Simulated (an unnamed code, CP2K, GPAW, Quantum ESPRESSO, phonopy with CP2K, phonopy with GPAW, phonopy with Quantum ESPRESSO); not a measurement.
## C (Diamond): phonons from several programs

Wanted: supercells of C (Diamond) of one size, with several sources of forces.

Method: DFT LDA, scalar-relativistic, plane waves, PAW (first level), in the unnamed code.

The experiments to compare with:

“Superconductivity in diamond” (2004, arxiv:cond-mat/0404156) quotes from earlier work for C, cubic diamond (undoped diamond, literature reference value): lattice constant a (cubic lattice parameter, undoped diamond) 3.5664 Å [Literature comparison value quoted in a figure caption; measurement temperature and …].

For C, diamond cubic (HPHT type Ib (001) substrate, 300 K), “Surface Morphology and Microstructure Evolution of Single Crystal Diamond during Different Homoepitaxial Growth Stages” (2021, pmc:8537231) gives, by confocal Raman, 532 nm excitation: Raman mode (first-order diamond Raman peak, HPHT substrate (point V)) 1331.19 cm⁻¹ [nitrogen-containing type Ib HPHT substrate, measured on the cross-section; broader line …].

## 1. Starting point

It takes space group Fd-3m (No. 227, cubic). Conventional cell: a = 3.567 Å, b = 3.567 Å, c = 3.567 Å, α = 90.00°, β = 90.00°, γ = 90.00°. Nearest to C lie 4 C at 1.54 Å.

## 2. A probe with smearing

A cheap run with smearing and empty bands tells whether the crystal has a gap, which sets the smearing width and the k meshes later on.

Input file input.yaml:

```yaml
crystal:
  lattice:
    - [-1.78337, 0.0, 1.78337]
    - [0.0, 1.78337, 1.78337]
    - [-1.78337, 1.78337, 0.0]
  atoms:
    - { symbol: C, position: [0.5, 0.5, 0.5] }
    - { symbol: C, position: [0.25, 0.25, 0.25] }
kpoints:
  mp_grid: { grid: [8, 8, 8] }
hamiltonian:
  xc: lda
scf:
  occupations: { method: gaussian, width: 0.1 }
output:
  forces: true
  stress: true
  eigenvalues: true
```

Launch:

```console
dft run input.yaml --threads 4 --pin off --max-ram 9216MiB --backend cpu --events-out ev --progress --plain --runs-dir out
```

Numbers of over 12 decimals in the logs are rounded to 6 here.

What it wrote:

```text
Engine: dft, x86_64-unknown-linux-gnu
Pseudopotentials: kind: paw
Pseudopotential: C, paw, valence charge 4, recommended cutoff 420 eV (normal), C.paw
Functional definition: SPW92
  exchange = slater_x
  correlation = pw_c
Crystal: 2 atoms, lattice volume = 11.344 Å³
Basis set: ecut = 420 eV, 229 PW (Γ)
Bands: 8, of which v1, the nominal top of the filled ones, is band 4 counted from 1 (3 counted from 0)
Symmetry: 48 space group operations
Space group: Fd-3m (ITA 227), of the structure as read, at distance tolerance 2.2e-5 Å
k-points: 29 of 512
Non-local potential: C, projectors of the file, l = 0: 2, l = 1: 2, l = 2: 1
PAW form: soft (Blöchl's): semilocal exchange-correlation on the pseudo side does not see the compensation charge
PAW frozen core: C, regenerated for the run's functional, and the local potential with it (the file was generated under x = pbe(κ = 0.804, μ = 0.219515), c = pbe(β = 0.066725))
[...]
E_ewald      = -347.961363
  E_core_change = 0.125665  (= ΣΔE_core)
  E_smearing   = -0.000000  (= −TS)
  E_closure    = 0.000000  (closes the sum)
  Σ components = -485.970505   (vs F -485.970505, Δ=0.00e0)
--- Forces (eV/Å), atoms counted from 1 ---
  atom   1  C     -0.00000000     0.00000000     0.00000000
  atom   2  C     -0.00000000     0.00000000     0.00000000
  max |Σ_I F_I| component: 1.06e-16 eV/Å
--- Stress (GPa, compression-positive) ---
      -13.083437      -0.000000       0.000000
       -0.000000     -13.083437       0.000000
        0.000000       0.000000     -13.083437
  P = ⅓ Tr σ = -13.0834 GPa (-130.834 kbar)
--- Band table (eV; the first three rows and the last of 29) ---
  k-point 0: bands = ["-8.2651", "13.0625", "13.0625", "13.0625", "18.6017", "18.6017", "18.6017", "26.5600"]
  k-point 1: bands = ["-7.8334", "10.6695", "12.4102", "12.4102", "19.4551", "19.4551", "19.9006", "26.8574"]
  k-point 2: bands = ["-6.5509", "6.5226", "11.3165", "11.3165", "20.7859", "20.7859", "21.2435", "27.6114"]
  k-point 28: bands = ["1.2759", "1.2759", "4.6974", "4.6974", "23.5069", "23.5069", "25.3746", "25.3746"]
[key lines of the parts left out:]
SCF converged after 6 iterations
Free energy (F): -485.970505 eV
Fermi energy:    15.113865 eV
```

Wall time 1.4 s (4 threads of Intel Xeon Platinum 8375C at 2.90GHz (Ice Lake), shared host); peak memory 0.27 GiB.

Numbers from this step:

```
pressure          : -13.08 GPa
gap on the k-mesh : 4.104 eV
volume per atom   : 5.672 Å³
```

A gap of 4.1 eV opens on this mesh, so the crystal is taken as an insulator; the start stands at -13 GPa.

## 3. Rough relaxation

The start is far from rest, so a first relaxation with loose thresholds takes it most of the way.

input.yaml, as its differences from that of step 2:

```diff
@@ -9,3 +9,3 @@
 kpoints:
-  mp_grid: { grid: [8, 8, 8] }
+  mp_grid: { grid: [10, 10, 10] }
 hamiltonian:
@@ -18 +18,6 @@
   eigenvalues: true
+relax:
+  adjacent_minimum: "off"
+  f_tol: 0.05
+  max_steps: 80
+  cell: { stress_tol: 0.5 }
```

What it wrote:

```text
[...]
Crystal: 2 atoms, lattice volume = 11.344 Å³
Basis set: ecut = 420 eV, 229 PW (Γ)
Bands: 8, of which v1, the nominal top of the filled ones, is band 4 counted from 1 (3 counted from 0)
Symmetry: 48 space group operations
[...]
k-points: 47 of 1000
[...]
SCF iter   1: F=—  HF=-485.971769 eV  |F-HF|=—  |Δ(HF+E_count)|=         —  Δρ=7.12e-3  dr2=1.99e-3  ethr=1.77e-3  ⟨swp⟩=4.6  Hψ=2425  notcnv=0
[...]
SCF iter   6: F=-485.971191 eV  HF=-485.971191 eV  |F-HF|=1.48e-12  |Δ(HF+E_count)|=  4.23e-10  Δρ=5.77e-7  dr2=8.76e-12  ethr=1.24e-11  ⟨swp⟩=1.1  Hψ=1138  notcnv=0
SCF 1 converged in 6 iterations: F = -485.971191 eV  dr2 = 8.76e-12
[...]
SCF converged after 7 iterations
Free energy (F): -485.985268 eV
[...]
Internal energy: -485.985268 eV  (E = F + TS)
E sigma→0 (E₀):  -485.985268 eV
Fermi energy:    15.699569 eV
[...]
--- Stress (GPa, compression-positive) ---
       -0.132479      -0.000000      -0.000000
       -0.000000      -0.132479       0.000000
       -0.000000       0.000000      -0.132479
  P = ⅓ Tr σ = -0.1325 GPa (-1.325 kbar)
--- Band table (eV; the first three rows and the last of 47) ---
[...]
--- Relaxed structure (3 steps of the walk, 3 accepted, 1 SCFs on fresh bases) ---
  F+E_penalty+E_count = -485.98526827 eV   max|allowed force component| = 1.584e-16 eV/Å   (the final SCF, on the basis selected at the relaxed cell)
  cell:  # Å, volume = 11.0164 Å³
    - [-1.766050, 0, 1.766050]
    - [0, 1.766050, 1.766050]
    - [-1.766050, 1.766050, 0]
  atoms:
    - { symbol: C, position: [0.5, 0.5, 0.5] }
    - { symbol: C, position: [0.25, 0.25, 0.25] }
```

It took 0.65 s on 4 threads; peak memory 0.31 GiB; 1.7 s of CPU time.

Relaxation path:

```
step  energy less that of the first step (eV)  largest force component (eV/Å)  pressure (GPa)  volume (Å³)
   1                                   0.0000                          0.0000          -13.11        11.34
   2                                  -0.0133                          0.0000           -5.08        11.14
   3                                  -0.0162                          0.0000            0.19        11.02
  4*                                  -0.0141                          0.0000           -0.13        11.02
```

Relaxation steps marked * repeat the geometry before them on a plane-wave basis chosen anew for their cell, so energy and pressure can jump there.

The run keeps the 48 symmetry operations that it works with, so distortions that break them were not tested.

```
conventional cell, symmetrised  before  after  change
                         a (Å)   3.567  3.532  -1.0 %
                         b (Å)   3.567  3.532  -1.0 %
                         c (Å)   3.567  3.532  -1.0 %
              volume (Å³/atom)    5.67   5.51  -2.9 %
```

The relaxed structure:

```
C
1.0
    -1.76605    0.00000    1.76605
     0.00000    1.76605    1.76605
    -1.76605    1.76605    0.00000
C
2
Direct
  0.50000 0.50000 0.50000
  0.25000 0.25000 0.25000
```

Worked out from the results:

```yaml
pressure: -0.1325 GPa
gap_on_the_k_mesh: 4.206 eV
volume_per_atom: 5.508 Å³
```

## 4. Relaxation

Harmonic phonons need atoms free of forces, and the cell at zero pressure is wanted, so the reference level first brings cell and atoms to rest.

Input file input.yaml:

```yaml
crystal:
  lattice:
    - [-1.766049583, 0.0, 1.766049583]
    - [0.0, 1.766049583, 1.766049583]
    - [-1.766049583, 1.766049583, 0.0]
  atoms:
    - { symbol: C, position: [0.5, 0.5, 0.5] }
    - { symbol: C, position: [0.25, 0.25, 0.25] }
kpoints:
  mp_grid: { grid: [10, 10, 10] }
hamiltonian:
  xc: lda
scf:
  occupations: { method: gaussian, width: 0.02 }
output:
  forces: true
  stress: true
  eigenvalues: true
  write_density: true
  write_potential: true
  elf: true
  volumetric_format: npy
relax:
  adjacent_minimum: "off"
  f_tol: 0.005
  max_steps: 80
  cell: { stress_tol: 0.05 }
```

What it wrote:

```text
[...]
Crystal: 2 atoms, lattice volume = 11.016 Å³
Basis set: ecut = 420 eV, 181 PW (Γ)
Bands: 8, of which v1, the nominal top of the filled ones, is band 4 counted from 1 (3 counted from 0)
Symmetry: 48 space group operations
[...]
k-points: 47 of 1000
[...]
SCF iter   1: F=—  HF=-485.985927 eV  |F-HF|=—  |Δ(HF+E_count)|=         —  Δρ=7.50e-3  dr2=2.30e-3  ethr=1.77e-3  ⟨swp⟩=5.1  Hψ=2460  notcnv=0
[...]
SCF iter   6: F=-485.985268 eV  HF=-485.985268 eV  |F-HF|=5.63e-12  |Δ(HF+E_count)|=   2.81e-9  Δρ=7.17e-7  dr2=1.60e-11  ethr=8.28e-11  ⟨swp⟩=4.0  Hψ=1693  notcnv=0
SCF 1 converged in 6 iterations: F = -485.985268 eV  dr2 = 1.60e-11
[...]
relax step   1: F+E_penalty+E_count = -485.98526827 eV  Δ(F+E_penalty+E_count) = +0.000e0 eV  max|allowed force component| = 2.776e-17 eV/Å  Δτ_max = 0.0000 Å  P = -0.133 GPa  Ω = 11.016 Å³  (6 SCF iters, accepted)
[...]
relax step   2: F+E_penalty+E_count = -485.98528474 eV  Δ(F+E_penalty+E_count) = -1.646e-5 eV  max|allowed force component| = 1.272e-16 eV/Å  Δτ_max = 0.0000 Å  P = -0.051 GPa  Ω = 11.014 Å³  energy of the carried Pulay correction = +1.539e-5 eV  (6 SCF iters, accepted)
[...]
relax step   4: F+E_penalty+E_count = -485.98509095 eV  Δ(F+E_penalty+E_count) = +2.036e-4 eV  max|allowed force component| = 1.966e-16 eV/Å  Δτ_max = 0.0000 Å  P = -0.011 GPa  Ω = 11.013 Å³  stress off target by 1.10e-2 GPa  SCF on the basis re-selected at this cell (its energy is not comparable with the rows above)  (7 SCF iters)
[...]
SCF converged after 7 iterations
Free energy (F): -485.985091 eV
[...]
Internal energy: -485.985091 eV  (E = F + TS)
E sigma→0 (E₀):  -485.985091 eV
Fermi energy:    15.705727 eV
[...]
--- Stress (GPa, compression-positive) ---
       -0.011039      -0.000000       0.000000
       -0.000000      -0.011039       0.000000
        0.000000       0.000000      -0.011039
  P = ⅓ Tr σ = -0.0110 GPa (-0.110 kbar)
--- Band table (eV; the first three rows and the last of 47) ---
[...]
--- Relaxed structure (3 steps of the walk, 3 accepted, 1 SCFs on fresh bases) ---
[...]
cell:  # Å, volume = 11.0133 Å³
    - [-1.765887, 0, 1.765887]
    - [0, 1.765887, 1.765887]
    - [-1.765887, 1.765887, 0]
  atoms:
    - { symbol: C, position: [0.5, 0.5, 0.5] }
    - { symbol: C, position: [0.25, 0.25, 0.25] }
```

Elapsed: 0.69 s, on 4 threads; peak memory 0.32 GiB.

Little changed from the start: no atom moved by 0.005 Å and no cell edge by 0.1 %.

Numbers from this step:

| Property | Result |
| --- | --- |
| pressure | -0.01104 GPa |
| gap on the k-mesh | 4.207 eV |
| volume per atom | 5.507 Å³ |

## 5. Tight relaxation

Linear response wants forces and stress near zero, so the relaxation is tightened. Mesh or smearing change with it, which can move the cell a little.

input.yaml, the sections that differ from step 4:

```yaml
crystal:
  lattice:
    - [-1.7658870383, 0.0, 1.7658870383]
    - [0.0, 1.7658870383, 1.7658870383]
    - [-1.7658870383, 1.7658870383, 0.0]
  atoms:
    - { symbol: C, position: [0.5, 0.5, 0.5] }
    - { symbol: C, position: [0.25, 0.25, 0.25] }
kpoints:
  mp_grid: { grid: [12, 12, 12] }
scf:
  occupations: { method: fixed }
relax:
  adjacent_minimum: "off"
  f_tol: 0.001
  max_steps: 60
  cell: { stress_tol: 0.01 }
# hamiltonian, output: as in step 4
```

What it wrote:

```text
[...]
Crystal: 2 atoms, lattice volume = 11.013 Å³
Basis set: ecut = 420 eV, 181 PW (Γ)
Bands: 8, of which v1, the nominal top of the filled ones, is band 4 counted from 1 (3 counted from 0)
Symmetry: 48 space group operations
[...]
k-points: 72 of 1728
[...]
SCF iter   1: F=—  HF=-485.985919 eV  |F-HF|=—  |Δ(HF+E_count)|=         —  Δρ=7.48e-3  dr2=2.29e-3  ethr=1.77e-3  ⟨swp⟩=3.9  Hψ=3397  notcnv=0  defer=118
[...]
SCF iter   6: F=-485.985218 eV  HF=-485.985218 eV  |F-HF|=2.55e-11  |Δ(HF+E_count)|=   1.55e-9  Δρ=6.82e-7  dr2=4.30e-11  ethr=4.83e-11  ⟨swp⟩=5.2  Hψ=3384  notcnv=0
SCF 1 converged in 6 iterations: F = -485.985218 eV  dr2 = 4.30e-11
[...]
relax step   1: F+E_penalty+E_count = -485.98521781 eV  Δ(F+E_penalty+E_count) = +0.000e0 eV  max|allowed force component| = 9.830e-18 eV/Å  Δτ_max = 0.0000 Å  P = -0.021 GPa  Ω = 11.013 Å³  (6 SCF iters, dr2 threshold 1.00e-7 eV, accepted)
[...]
relax step   2: F+E_penalty+E_count = -485.98522026 eV  Δ(F+E_penalty+E_count) = -2.453e-6 eV  max|allowed force component| = 1.781e-16 eV/Å  Δτ_max = 0.0000 Å  P = -0.008 GPa  Ω = 11.013 Å³  energy of the carried Pulay correction = +2.427e-6 eV  (2 SCF iters, dr2 threshold 1.10e-9 eV, accepted)
[...]
relax step   3: F+E_penalty+E_count = -485.98522026 eV  Δ(F+E_penalty+E_count) = -1.082e-10 eV  max|allowed force component| = 1.480e-16 eV/Å  Δτ_max = 0.0000 Å  P = -0.008 GPa  Ω = 11.013 Å³  stress off target by 8.16e-3 GPa  SCF on the basis re-selected at this cell (its energy is not comparable with the rows above)  (3 SCF iters)
basis re-selected at this cell: Δ(F+E_penalty+E_count) = -1.082e-10 eV, ΔP = +0.000 GPa vs the last step (what re-selecting the basis moved, of the pressure what is left beyond the Pulay correction that the steps carried, after the strain that the cell walked since its last selection, with what the two solves' SCF thresholds leave and, on support functions, any second-order correction that the steps lacked; it is no  [...]
SCF converged after 3 iterations
Free energy (F): -485.985220 eV
[...]
Internal energy: -485.985220 eV  (E = F + TS)
E sigma→0 (E₀):  -485.985220 eV
Fermi energy:    13.602861 eV
[...]
--- Stress (GPa, compression-positive) ---
       -0.008159      -0.000000       0.000000
        0.000000      -0.008159      -0.000000
        0.000000      -0.000000      -0.008159
  P = ⅓ Tr σ = -0.0082 GPa (-0.082 kbar)
--- Band table (eV; the first three rows and the last of 72) ---
[...]
--- Relaxed structure (2 steps of the walk, 2 accepted, 1 SCFs on fresh bases) ---
[...]
cell:  # Å, volume = 11.0130 Å³
    - [-1.765871, 0, 1.765871]
    - [0, 1.765871, 1.765871]
    - [-1.765871, 1.765871, 0]
  atoms:
    - { symbol: C, position: [0.500000, 0.500000, 0.500000] }
    - { symbol: C, position: [0.250000, 0.250000, 0.250000] }
```

It took 0.57 s on 4 threads; peak memory 0.33 GiB.

Little changed from the start: no atom moved by 0.005 Å and no cell edge by 0.1 %.

Worked out from the results:

```yaml
pressure: -0.008159 GPa
gap_on_the_k_mesh: 4.197 eV
```

The pressure is down to 0.008 GPa, small enough for phonons.

## 6. Linear response in the unnamed code

Linear response needs no supercell and no finite shift, so it serves as the reference.

Input file input.yaml:

```yaml
crystal:
  lattice:
    - [-1.7658712177, 0.0, 1.7658712177]
    - [0.0, 1.7658712177, 1.7658712177]
    - [-1.7658712177, 1.7658712177, 0.0]
  atoms:
    - { symbol: C, position: [0.5, 0.5, 0.5] }
    - { symbol: C, position: [0.25, 0.25, 0.25] }
kpoints:
  mp_grid: { grid: [12, 12, 12] }
hamiltonian:
  xc: lda
scf:
  occupations: { method: fixed }
output:
  eigenvalues: true
phonons:
  method: dfpt
  qmesh: [2, 2, 2]
  temperatures: { t_max: 1000, t_step: 50 }
  qpath:
    path:
      - [[0.0, 0.0, 0.0], [0.0, 0.5, 0.5], [0.0, 0.625, 0.375]]
      - [[-0.375, 0.375, 0.0], [0.0, 0.0, 0.0], [0.0, 0.5, 0.0], [-0.25, 0.5, 0.25], [0.0, 0.5, 0.5]]
    npoints: 12
  dielectric: false
```

What it wrote:

```text
[...]
Crystal: 2 atoms, lattice volume = 11.013 Å³
Basis set: ecut = 420 eV, 181 PW (Γ), exchange–correlation on 40×40×40 points (8 copies of the dense FFT grid, shifted against one another)
Bands: 8, of which v1, the nominal top of the filled ones, is band 4 counted from 1 (3 counted from 0)
Symmetry: 48 space group operations
k-points: 72 of 1728
[...]
SCF iter   1: F=—  HF=-485.985921 eV  |F-HF|=—  |Δ(HF+E_count)|=         —  Δρ=7.48e-3  dr2=2.29e-3  ethr=1.77e-3  ⟨swp⟩=3.9  Hψ=3397  notcnv=0  defer=118
[...]
SCF iter   7: F=-485.985221 eV  HF=-485.985221 eV  |F-HF|=5.68e-14  |Δ(HF+E_count)|=  2.11e-11  Δρ=5.49e-8  dr2=6.90e-14  ethr=1.00e-12  ⟨swp⟩=6.2  Hψ=2863  notcnv=0
SCF 1 converged in 7 iterations: F = -485.985221 eV  dr2 = 6.90e-14
[...]
NSCF: frozen V_eff on 72 k-points
[...]
DFPT response loops at q = (0, 0, 0) (fractional): preconditioner auto → none (the input reference at scf.mixing.eps_inf says where Resta's filter doesn't serve); β = 0.50; Broyden in place of MSR1
[...]
SCF converged after 7 iterations
Free energy (F): -485.985221 eV
[...]
Internal energy: -485.985221 eV  (E = F + TS)
E sigma→0 (E₀):  -485.985221 eV
Fermi energy:    13.602861 eV
[...]
--- Band table (eV; the first three rows and the last of 72) ---
[...]
--- Phonons (Γ-DFPT): 1 representative perturbation + reference (Σ response iterations 3) ---
  ASR residual: 1.153e-5 → 0.000e0 eV/Å²; symmetrization residual: 4.077e-14 eV/Å²
  ASR residual per site (eV/Å²): 1.15e-5 1.15e-5
  Γ frequencies (cm⁻¹): 0.00 0.00 0.00 1323.41 1323.41 1323.41
--- Phonons (arbitrary-q DFPT): 3 irreducible q on the 2×2×2 mesh ---
  q = [0.0000, 0.0000, 0.0000] (star 1, of the zone-centre solve; hermiticity 1.47e-15, symmetrization 1.04e-15): -0.00 -0.00 -0.00 1323.41 1323.41 1323.41
  q = [0.0000, 0.0000, -0.5000] (star 4, 1 solved perturbation on 476 of 1728 k-point pairs; hermiticity 4.83e-15, symmetrization 2.57e-15): 550.55 550.55 1076.27 1230.83 1230.83 1265.49
  q = [0.0000, -0.5000, -0.5000] (star 3, 2 solved perturbations in 443 linear systems a pass and spin channel, the states on 280 of 1728 k-point pairs; hermiticity 4.41e-15, symmetrization 2.79e-15): 788.41 788.41 1097.32 1097.32 1219.48 1219.48
  sum rule: each row above includes the acoustic sum rule's correction from the zone centre's row sums; it moved no ω² by more than (0.51 cm⁻¹)²
  mesh force constants: q→R imaginary residual 6.92e-18; ASR residual 1.153e-5 → 0.000e0 eV/Å²; symmetrization residual 2.132e-14 eV/Å²
  interpolated dispersion: 74 rows × 6 modes
  density of states and harmonic sums: on the 30×30×30 q-mesh, interpolated from the force constants of a 2×2×2 supercell (no non-analytic term)
  largest difference from the sums on the solved wave vectors: F 1.92e-2 eV, S 5.15e-5 and C_V 3.21e-5 eV/K
  zero-point energy: 0.366356 eV/cell   skipped modes (ω ≤ 0): 3   left out of the sums: 1.85e-5 of the cell's modes: C_V's classical limit lies that fraction below 3 k_B per atom; for a crystal, a wire or a layer, F and S can be off by more, and a phonons.interpolated_qmesh denser along its periods is the remedy for the sampling
```

Run time: 2.5 s. Hardware: 4 threads; peak memory 0.46 GiB.

Worked out from the results:

```yaml
sum_rule_residual_before_enforcement: 1.15e-5 eV/Å²
lowest_frequency_on_the_path: 0 cm⁻¹
share_of_modes_beyond_3i_cm_minus1_on_the_dense_interpolated_mesh: 0
highest_optical_zone_centre_mode_no_lo_to_term: 1323 cm⁻¹
lowest_optical_zone_centre_mode: 1323 cm⁻¹
lowest_mode_on_the_q_mesh_acoustic_ones_at_the_zone_centre_apart: 550.5 cm⁻¹
```

Frequencies (cm⁻¹) at each irreducible wavevector; negative means imaginary. Frequencies by wavevector:

```
q (fractions)  star  mode 1  mode 2  mode 3  mode 4  mode 5  mode 6
        0 0 0     1       0       0       0    1323    1323    1323
     0 0 -0.5     4   550.5   550.5    1076    1231    1231    1265
  0 -0.5 -0.5     3   788.4   788.4    1097    1097    1219    1219
```

No LO-TO term; unit eigenvectors of the mass-weighted matrix. Modes at Γ:

```
mode  frequency (cm⁻¹)  symmetry
   1               0.0       T1u
   2               0.0       T1u
   3               0.0       T1u
   4            1323.4       T2g
   5            1323.4       T2g
   6            1323.4       T2g
```

Displacements in mode 5 (1323.4 cm⁻¹), the largest set to 1:
```
C1   0.00  0.21  1.00
C2   0.00 -0.21 -1.00
```

The lowest mode on the 2×2×2 mesh, acoustic ones at Γ apart, lies at 551 cm⁻¹.

(Continued in part 2 of 4.)

[Host names and launcher messages were left out of these logs when they were recorded.]

[Logs are printed without paths, hosts, clocks, repeated set-up lines and the standing remarks that a program may print on its own settings, such as how far it seeks lower states.]

[Hosts, paths, dates, database ids (printed as entryN), source tags and the programs' standing remarks are cut or masked in the printed files.]

[This study's Quantum ESPRESSO runs used version 7.5.]
